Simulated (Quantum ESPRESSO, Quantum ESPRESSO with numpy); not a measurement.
# Ca2Ge: polar coupling, polarons and model mobilities, part 2 of 2

Wanted: Fröhlich constants, polaron energies and a first estimate of mobilities in Ca2Ge. The cell was relaxed beforehand at this level; its volume lies 7.2 % under that of the starting entry.

Quantum ESPRESSO 7.5; DFT LDA, scalar-relativistic, plane waves, PseudoDojo norm-conserving pseudopotentials.

So far, mean eps_0 (ions relaxed, fixed cell): step 6 (dynmat.x) 22.4.

### 7. Zone-centre modes with the field of longitudinal waves

Contents of dynmat.in:

```
&input
   fildyn = 'g.dyn'
   asr = 'simple'
   fileig = 'dynmat.eig'
   q(1) = 1.0
   q(2) = 0.0
   q(3) = 0.0
/
```

Launch:

```console
$ dynmat.x -in dynmat.in > dynmat.out
```

Log:

```text
[banner, memory and clock lines left out]
Program DYNMAT v.7.5

     Reading Dynamical Matrix from file g.dyn
     ...Force constants read
     ...epsilon and Z* read

     Polarizability (A^3 units)
     multiply by 0.182869 for Clausius-Mossotti correction
        91.879600   -0.000000   -0.000000
        -0.000000   91.879600   -0.000000
         0.000000   -0.000000   91.879600

     IR activities are in (D/A)^2/amu units

# mode   [cm-1]    [THz]      IR
    1     -0.00   -0.0000    0.0000
    2     -0.00   -0.0000    0.0000
    3      0.00    0.0000    0.0000
[...]
freq (    7) =       5.816946 [THz] =     194.032434 [cm-1]
 ( -0.000000   0.000000     0.096745   0.000000    -0.700457   0.000000   )
 ( -0.000000   0.000000    -0.096745   0.000000     0.700457   0.000000   )
 (  0.000000   0.000000    -0.000000   0.000000    -0.000000   0.000000   )
     freq (    8) =       5.816946 [THz] =     194.032434 [cm-1]
[...]
freq (    9) =       6.148424 [THz] =     205.089351 [cm-1]
[...]
( -0.557453   0.000000     0.000000   0.000000    -0.000000   0.000000   )
 (  0.615217  -0.000000    -0.000000   0.000000     0.000000  -0.000000   )
 **************************************************************************
```

Wall time 0.47 s (1 thread of Arm Neoverse V2, shared host); peak memory 0.22 GiB.

### 8. Models fed with these numbers

The masses and dielectric data now enter closed formulas: Feynman's polaron for polar coupling, and, with the potentials and the stiffness, relaxation times for acoustic, polar and impurity scattering.

This step: DFT LDA, scalar-relativistic, plane waves, PseudoDojo norm-conserving pseudopotentials (Quantum ESPRESSO with numpy post-processing).

This step gave:

| Quantity | Value |
| --- | --- |
| electron hydrogenic level | 10.5 meV, effective-mass donor or acceptor, conductivity mass and static constant |
| electron bohr radius | 30.8 Å |
| hole hydrogenic level | 31.2 meV, effective-mass donor or acceptor, conductivity mass and static constant |
| hole bohr radius | 10.3 Å |
| Fröhlich estimate of the gap shift | -32.2 meV, zero-point, weak-coupling estimate |
| Wannier exciton binding | 18.9, 7.84 meV, with eps_inf and with eps_static |

Parabolic valleys; elastic rates added, polar scattering with in-scattering (Rode's ladder). Electrons at 300 K, model:

```csv
n = N_ionised (cm^-3),mobility (cm²/Vs),|S| (uV/K),conductivity (S/cm),power factor (uW/cm K²)
1.00e15,271,1048,0.0434,0.0476
1.00e16,269,850,0.431,0.311
1.00e17,259,656,4.15,1.79
1.00e18,228,469,36.6,8.06
1.00e19,188,287,301,24.8
1.00e20,166,120,2660,38.3
```

Isotropic Froehlich model, one effective LO mode; binding, v, w, mass and radius near 0 K, while the mobility takes v and w at 300 K. Polarons, by row:

```csv
carrier,Froehlich alpha,alpha hw (meV),Feynman binding energy (meV),v,w,model mass v²/w² (band masses),radius (Å),Hellwarth mobility at 300 K (cm²/Vs)
electron,0.356,9.06,9.14,2.98,2.9,1.06,84.2,258
hole,0.908,23.1,23.5,3.05,2.83,1.16,20.5,30.9
```

300 K, model. The mobility, electron, mobility by carriers:

```csv
carriers (cm^-3),"mobility, electron, mobility (cm²/Vs)"
1.0e15,271
1.0e16,269
1.0e17,259
1.0e18,228
1.0e19,188
1.0e20,166
```

Models at n = N_ionised = 1e16 cm^-3; no intervalley or optical deformation scattering. The electron mobility by temperature; values in cm²/Vs:

```csv
temperature (K),Hellwarth polaron,acoustic,polar optical,impurity,total
100,1170,15600,3110,43400,2140
150,555,8470,964,70400,809
200,382,5500,530,1.0e5,469
300,258,3000,301,1.7e5,269
400,207,1950,231,2.4e5,202
500,178,1390,197,3.2e5,167
700,146,840,162,4.9e5,129
```

Models at n = N_ionised = 1e16 cm^-3; no intervalley or optical deformation scattering. Table of hole mobility, Hellwarth polaron by temperature:

```csv
temperature (K),"hole mobility, Hellwarth polaron (cm²/Vs)"
100,137
150,65.2
200,45.2
300,30.9
400,25
500,21.7
700,17.9
```

Formulas: α = (e²/4πε₀ħ)(1/ε∞ − 1/ε₀)√(m/2ħω) with the density-of-states mass of one valley; Feynman's variational v and w at temperature (Ōsaka), with Hellwarth's mobility on the conductivity mass; acoustic rate ∝ D² kT g(E)/C; Brooks–Herring impurities; elastic rates added at each energy, and the polar term solved with its in-scattering on Rode's ladder of energies E ± ħω; hydrogenic level 13.6 eV · m/ε₀² on the conductivity mass. The relaxation-time rows were computed again from the same inputs, since a first pass had left out the in-scattering and read low.

The models took:

| Item | Value |
| --- | --- |
| masses from | DFT LDA, scalar-relativistic, plane waves, PseudoDojo norm-conserving pseudopotentials  |
| coupling from | DFT LDA, scalar-relativistic, plane waves, PseudoDojo norm-conserving pseudopotentials  |
| ε∞ | 14.40  |
| ε static | 22.35  |
| LO energy | 25.43 meV, effective (Hellwarth-Biaggio B) |
| longitudinal modulus | 76.9 GPa |
| potential reference | deepest semicore band  |
| electron DOS mass | 0.39 m_e, one valley and band |
| electron conductivity mass | 0.385 m_e |
| electron valleys or bands | 3  |
| electron deformation potential | 4.09 eV (0.5 at least) |
| hole DOS mass | 2.53 m_e, one valley and band |
| hole conductivity mass | 1.15 m_e |
| hole valleys or bands | 6  |

### 9. Outcome

| Item | Value |
| --- | --- |
| electron polaron | α = 0.356, binding 9.14 meV, Hellwarth mobility (polar modes) 258 cm²/Vs at 300 K |
| hole polaron | α = 0.908, binding 23.5 meV, Hellwarth mobility (polar modes) 30.9 cm²/Vs at 300 K |
| electron mobility, model, 300 K, 1e17 cm⁻³ | 259 cm²/Vs |
| electron hydrogenic level | 10.5 meV, effective-mass donor or acceptor, conductivity mass and static constant |
| electron bohr radius | 30.8 Å |
| hole hydrogenic level | 31.2 meV, effective-mass donor or acceptor, conductivity mass and static constant |
| hole bohr radius | 10.3 Å |
| Fröhlich estimate of the gap shift | -32.2 meV, zero-point, weak-coupling estimate |
| Wannier exciton binding | 18.9, 7.84 meV, with eps_inf and with eps_static |

In words: The relaxation-time mobilities include in-scattering, computed again from the inputs after a first pass without it. Both carriers couple weakly to the polar modes (α under 1), and a band picture holds. No relaxation-time mobility is given for the hole: the model takes no shear part into its acoustic potential for this edge. The continuum model cannot tell whether a carrier traps itself on a few atoms, as holes do in many halides and oxides. With so small a gap the lightly doped rows ignore the carriers excited across it. Two models stand side by side: the polaron model dresses the carrier and counts polar modes alone, while the relaxation-time model keeps the bare mass and adds acoustic and impurity scattering, so their mobilities need not agree. Hellwarth's formula also reads low where kT is well under the phonon energy, by about 3kT/2ħω. For electrons at 300 K and 1e16 cm⁻³ the polar optical scattering limits the model's mobility. These are closed-form models on parabolic, isotropic bands, good for trends. They leave out intervalley, optical deformation and piezoelectric scattering, so where polar coupling is weak the mobilities can be several times too high, for holes up to ten times. Semilocal functionals usually give gaps that are too small, and light masses that are too light along with them. Spin–orbit coupling is left out, which can shift and split bands of the heavier elements.

[Launcher and loader lines and one remark on files are left out of these logs.]

[Logs are printed without paths, hosts, clocks, repeated set-up lines and the standing remarks that a program may print on its own settings, such as how far it seeks lower states.]

[Hosts, paths, dates, database ids (printed as entryN), source tags and the programs' standing remarks are cut or masked in the printed files.]
